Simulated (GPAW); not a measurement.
**Energy-loss spectra of TiSi2 (Zhiqinite) at finite momentum**

What would EELS show for TiSi2 (Zhiqinite) at finite q? The cell comes from an older database entry, whose edges can differ from later determinations, mostly by under a per cent.

Program: GPAW 26.7.0. Level of theory: DFT, PBE, plane-wave PAW (GPAW data sets), scalar-relativistic, RPA, finite momentum transfer. Results are calculated unless marked as measured.

The database entry behind the starting cell is an old determination (1939), so it need not match the best structure at ambient conditions.

## Step 1: Set-up

It takes space group Fddd (No. 70, orthorhombic). The conventional cell has a = 4.773 Å, b = 8.236 Å, c = 8.523 Å, α = 90.00°, β = 90.00°, γ = 90.00°. Nearest to Ti lie 10 Si at 2.54 to 2.75 Å. Nearest to Si lie 5 Ti at 2.54 to 2.75 Å and 5 Si at 2.54 to 2.75 Å. Farther neighbours are not listed.

Structure file:

```cif
data_structure
_symmetry_space_group_name_H-M 'Fddd:1'
_symmetry_Int_Tables_number 70
_cell_length_a 4.7730
_cell_length_b 8.2360
_cell_length_c 8.5230
_cell_angle_alpha 90.000
_cell_angle_beta 90.000
_cell_angle_gamma 90.000
_cell_volume 335.04
loop_
_atom_site_label
_atom_site_type_symbol
_atom_site_symmetry_multiplicity
_atom_site_Wyckoff_symbol
_atom_site_fract_x
_atom_site_fract_y
_atom_site_fract_z
_atom_site_occupancy
Ti1 Ti 8 b 0.50000 0.00000 0.00000 1
Si1 Si 16 f 0.50000 0.33300 0.00000 1
```

## Step 2: Ground state

The self-consistent density comes first; it also tells whether there is a gap, which decides the occupations and the need for a Drude term.

This step: DFT, PBE, plane-wave PAW (GPAW data sets), scalar-relativistic, ground state (GPAW 26.7.0).

gs.py

```python
from ase import Atoms
from ase.dft.bandgap import bandgap
from gpaw import GPAW, PW, FermiDirac

atoms = Atoms(['Ti', 'Ti', 'Si', 'Si', 'Si', 'Si'],
              cell=[[0.00000000, 4.11800000, 4.26150000],
                    [2.38650000, 0.00000000, 4.26150000],
                    [2.38650000, 4.11800000, 0.00000000]],
              scaled_positions=[[0.50000000, 0.50000000, 0.50000000],
                                [0.75000000, 0.75000000, 0.75000000],
                                [0.83300000, 0.16700000, 0.83300000],
                                [0.16700000, 0.83300000, 0.16700000],
                                [0.41700000, 0.08300000, 0.41700000],
                                [0.08300000, 0.41700000, 0.08300000]],
              pbc=[True, True, True])
atoms.calc = GPAW(mode=PW(450), xc='PBE', kpts={'size': (6, 6, 6), 'gamma': True},
                  occupations=FermiDirac(0.05), maxiter=150, txt='gs.txt')
print('energy (eV)', atoms.get_potential_energy())
print('Fermi level (eV)', atoms.calc.get_fermi_level())
print('valence electrons', atoms.calc.get_number_of_electrons())
print('gap (eV)', bandgap(atoms.calc, output=None)[0])
print('direct gap (eV)', bandgap(atoms.calc, direct=True, output=None)[0])
atoms.calc.write('gs.gpw')
```

On the command line:

```sh
$ OMP_NUM_THREADS=1 python gs.py
```

Numbers of over 12 decimals in the logs are rounded to 6 here.

The program printed:

```text
__  _  _
 | _ |_)|_||  |
 |__||  | ||/\| - 26.7.0

Versions:
  Python: 3.12.14
  ASE:    3.29.0
  Numpy:  2.5.5
  Scipy:  1.18.1
  Libxc:  7.0.0

Input parameters:
  mode=PW(ecut=450.000000),
  kpts=MonkhorstPack(size=(6, 6, 6), gamma=True),
  maxiter=150,
  occupations=Occupations(name='fermi-dirac', width=0.05, fixmagmom=False),
  xc=XC(name='PBE')

Diagonalizing LCAO Hamiltonian
Converting LCAO to pw mode

[...]
| band index |      eig [eV] | occ [0-2] |
|          0 |       -46.448 |     2.000 |
|        ... |               |           |
|         13 |         5.934 |     2.000 |
|         14 |         5.997 |     2.000 |
[...]
|         26 |        13.478 |     0.000 |
|         27 |        13.522 |     0.000 |

No gap
No difference between direct/indirect transitions

--- standard output ---
energy (eV) -38.184099
Fermi level (eV) 9.860552
valence electrons 40.0
gap (eV) 0.0
direct gap (eV) 0.0
[key lines of the parts left out:]
Converged in 12 steps
Free energy:     -38.191346
dipole moment: (-5.085643, -8.775478, -9.081277)  # |e|*Ang
```

Elapsed: 88 s, on 1 thread of Arm Neoverse V2, shared host; peak memory 0.23 GiB.

This step gave:

```
energy       : -38.18 eV
Fermi energy : 9.861 eV
electrons    : 40
```

There are states at the Fermi level within the smearing, so the occupations stay smeared.

## Step 3: Bands for the response

At the fixed density, many empty bands are solved on the mesh of the response, since the spectrum sums over them.

This step: DFT, PBE, plane-wave PAW (GPAW data sets), scalar-relativistic, bands at fixed density (GPAW 26.7.0).

nscf.py

```python
from ase.dft.bandgap import bandgap
from gpaw import GPAW, FermiDirac

calc = GPAW('gs.gpw').fixed_density(kpts={'size': (10, 10, 10), 'gamma': True}, nbands=60, convergence={'bands': 54},
                                    occupations=FermiDirac(0.05), txt='nscf.txt')
print('gap (eV)', bandgap(calc, output=None)[0])
print('direct gap (eV)', bandgap(calc, direct=True, output=None)[0])
calc.write('full.gpw', mode='all')
```

On the command line:

```sh
$ OMP_NUM_THREADS=1 python nscf.py
```

The program printed:

```text
Diagonalizing LCAO Hamiltonian
Converting LCAO to pw mode
convergence criteria:
- Maximum integral of absolute [eigenst]ate change: 4e-08 eV^2 / valence electron
maximum number of iterations: 150

SCF iterations
|iter     |      energy | eigst |  dens |
|iter:   1||             | +2.64 |       |
|iter:   2||             | +1.69 |       |
|iter:   3||             | +0.53 |       |
[...]
|iter:  10||             | -6.24 |       |
|iter:  11||             | -7.07 |       |
|iter:  12||             | -7.64c|       |
SCF steps: 12
  __  _  _
 | _ |_)|_||  |
 |__||  | ||/\| - 26.7.0

Versions:
  Python: 3.12.14
  ASE:    3.29.0
  Numpy:  2.5.5
  Scipy:  1.18.1
  Libxc:  7.0.0

Input parameters:
  mode=PW(ecut=450.000000),
  convergence={'bands': 54},
  gpts=array([30, 30, 30]),
  kpts=MonkhorstPack(size=(10, 10, 10), gamma=True),
  maxiter=150,
  nbands=60,
  occupations=Occupations(name='fermi-dirac', width=0.05, fixmagmom=False),
  parallel={},
  xc=XC(name='PBE')

--- standard output ---
gap (eV) 0.0
direct gap (eV) 0.0
```

Wall time 11 min (1 thread); peak memory 0.58 GiB.

## Step 4: Loss at finite momentum

The inverse dielectric function at finite momentum is what electrons and inelastic X-rays measure.

This step: DFT, PBE, plane-wave PAW (GPAW data sets), scalar-relativistic, RPA, finite momentum transfer (GPAW 26.7.0).

eels.py

```python
import numpy as np
from gpaw.response.df import DielectricFunction

df = DielectricFunction('full.gpw', frequencies={'type': 'nonlinear', 'domega0': 0.03, 'omega2': 8},
                        ecut=80,
                        eta=0.1,
                        nbands=54,
                        txt='df.txt')
for i, q_c in enumerate([[0.0000000000, 0.1000000000, 0.0000000000], [0.0000000000, 0.2000000000, 0.0000000000], [0.0000000000, 0.3000000000, 0.0000000000], [0.0000000000, 0.5000000000, 0.0000000000], [0.0000000000, 0.8000000000, 0.0000000000], [0.0000000000, 1.0000000000, 0.0000000000]]):
    df.get_eels_spectrum(xc='RPA', q_c=np.array(q_c), filename=f'eels_{i}.csv')
```

On the command line:

```sh
$ OMP_NUM_THREADS=1 python eels.py
```

The program printed:

```text
Using integrator: PointIntegrator
NonLinearFrequencyDescriptor(from 0.000 to 77.231 eV, 516 points)
Nonperiodic BCs:  [False False False]
Using integrator: PointIntegrator
NonLinearFrequencyDescriptor(from 0.000 to 77.231 eV, 516 points)
Nonperiodic BCs:  [False False False]
Using integrator: PointIntegrator

Calculating chi0 body with:
    Ground state adapter containing:
    Number of spins: 1
    Number of kpoints: 1000
    Number of irreducible kpoints: 171
    Number of completely occupied states: 17
    Number of partially occupied states: 22

    Linear response parametrization:
    q_c: [0.0, 0.1, 0.0]
    Number of frequency points: 516
    Planewave cutoff: 80.0
    Number of bands: 54
    Number of planewaves: 142
    Broadening (eta): 0.1

Integrating chi0 body.

Symmetries of q_c:
    Direct symmetries (Uq -> q): 1
    Indirect symmetries (TUq -> q): 0
In total 1 allowed symmetries.

  ( 1  0  0)
  ( 0  1  0)
  ( 0  0  1)

1000 groups of equivalent kpoints. 0.0% reduction.

Integral kind: spectral function
```

Wall time 17 min (1 thread); peak memory 0.76 GiB.

This step gave:

| Property | Result |
| --- | --- |
| centre of weight of the strongest loss peak in the window | 19.81 eV |

The loss function −Im 1/ε(q,E) has structure finer than the step of the table below, so its rows give means over 1 eV, whole bins alone (the curve runs from 0 to 24.8 eV). Peaks (eV: height): q = 0.17 Å⁻¹ 19.8: 9.55; q = 0.34 Å⁻¹ 20.2: 8.51.

The momentum lies along (0.78, -0.45, 0.44); shown as far as the bands summed reach, 25 eV; sum at mesh points, not converged in k. Loss function −Im 1/ε(q,E) against energy loss; means over each step:

```tsv
energy loss (eV)	q = 0.17 Å⁻¹	q = 0.34 Å⁻¹
1	0.0251	0.0166
2	0.0414	0.0351
3	0.0451	0.0434
4	0.0510	0.0536
5	0.0502	0.0556
6	0.0512	0.0586
7	0.0577	0.0661
8	0.0668	0.0761
9	0.0797	0.0892
10	0.0951	0.107
11	0.119	0.131
12	0.145	0.159
13	0.183	0.195
14	0.250	0.258
15	0.346	0.346
16	0.518	0.518
17	0.937	0.889
18	1.99	1.71
19	5.66	4.29
20	8.51	7.87
21	3.93	5.24
22	1.42	1.84
23	0.582	0.683
24	0.282	0.309
```

## Step 5: One more variant

In this try the input is made faulty on purpose, to show what that does.

eels.py

```python
import numpy as np
from gpaw.response.df import DielectricFunction

df = DielectricFunction('full.gpw', frequencies={'type': 'nonlinear', 'domega0': 0.03, 'omega2': 8},
                        ecut=80,
                        eta=0.1,
                        nbands=54,
                        txt='df.txt')
for i, q_c in enumerate([[0.0137000000, 0.0000000000, 0.0000000000]]):
    df.get_eels_spectrum(xc='RPA', q_c=np.array(q_c), filename=f'eels_{i}.csv')
```

On the command line:

```sh
$ OMP_NUM_THREADS=1 python eels.py
```

The program printed:

```text
Using integrator: PointIntegrator
NonLinearFrequencyDescriptor(from 0.000 to 77.231 eV, 516 points)
Nonperiodic BCs:  [False False False]
Using integrator: PointIntegrator
NonLinearFrequencyDescriptor(from 0.000 to 77.231 eV, 516 points)
Nonperiodic BCs:  [False False False]
Using integrator: PointIntegrator

Calculating chi0 body with:
    Ground state adapter containing:
    Number of spins: 1
    Number of kpoints: 1000
    Number of irreducible kpoints: 171
    Number of completely occupied states: 17
    Number of partially occupied states: 22

    Linear response parametrization:
    q_c: [0.0137, 0.0, 0.0]
    Number of frequency points: 516
    Planewave cutoff: 80.0
    Number of bands: 54
    Number of planewaves: 138
    Broadening (eta): 0.1

Integrating chi0 body.

Symmetries of q_c:
    Direct symmetries (Uq -> q): 1
    Indirect symmetries (TUq -> q): 0
In total 1 allowed symmetries.

  ( 1  0  0)
  ( 0  1  0)
  ( 0  0  1)

1000 groups of equivalent kpoints. 0.0% reduction.

Integral kind: spectral function

--- standard output ---
[traceback left out]
ValueError: Requested k-point is not on the grid. Please check that your q-points of interest are commensurate with the k-point grid.
```

Run time: 1.5 s. Hardware: 1 thread; peak memory 0.55 GiB.

The input was rejected at the start.

The program's message: “ValueError: Requested k-point is not on the grid. Please check that your q-points of interest are commensurate with the k-point grid.”

The fault put into the input: a momentum transfer that is no difference of mesh points.

The base run's input doesn't have this fault.

## Step 6: Outcome

```
centre of weight of the strongest loss peak in the window (loss at finite momentum, q = 0.17 per Å) : 19.8 eV
```

**Reading.** At q = 0.17 Å⁻¹ the loss function has distinct maxima near 19.8 eV. Heights and fine structure depend on the k-mesh and the broadening typed. The window ends at 25 eV, and stronger loss can lie above it. 

[Machine, clock and banner lines and Python warnings are left out of the logs.]

[Logs are printed without paths, hosts, clocks, repeated set-up lines and the standing remarks that a program may print on its own settings, such as how far it seeks lower states.]

[Hosts, paths, dates, database ids (printed as entryN), source tags and the programs' standing remarks are cut or masked in the printed files.]
